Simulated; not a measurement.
# Calculated records

```
Lattice dynamics of C (Fd-3m, 2 atoms in the cell)
1.0
     0.00000    1.78577    1.78577
     1.78577    0.00000    1.78577
     1.78577    1.78577    0.00000
C
2
Direct
  0.00000 0.00000 0.00000
  0.25000 0.25000 0.25000
# method: DFT PBE, scalar-relativistic, plane waves, PAW
# program: unnamed code
# settings of one run: cutoff 420 eV, 10×10×10 k-mesh, fixed occupations, PAW set soft 2
# cost: 3 runs, 13 s in all on 4 threads of Intel Xeon at 2.50GHz (Skylake/Cascade Lake), shared host (the runs of this entry)
# notes: These are harmonic frequencies at zero temperature: anharmonic shifts, linewidths and thermal expansion are left out.
# space group after relaxation (within 0.01 Å): Fd-3m
# volume per atom: 5.69 Å³
# gap on the k-mesh: 4.17 eV
# highest optical mode at the zone centre (no LO-TO term): 1290 cm⁻¹
# top of the zone-centre spectrum with the field: 1290 cm⁻¹
# lowest optical zone-centre mode: 1290 cm⁻¹
# mean high-frequency dielectric constant: 5.85
# mean static dielectric constant: 5.85
# largest Born charge (third of the trace): 0 e
# imaginary modes at Γ (the only wavevector solved): none
```

[Logs are printed without paths, hosts, clocks, repeated set-up lines and the standing remarks that a program may print on its own settings, such as how far it seeks lower states.]

[Hosts, paths, dates, database ids (printed as entryN), source tags and the programs' standing remarks are cut or masked in the printed files.]
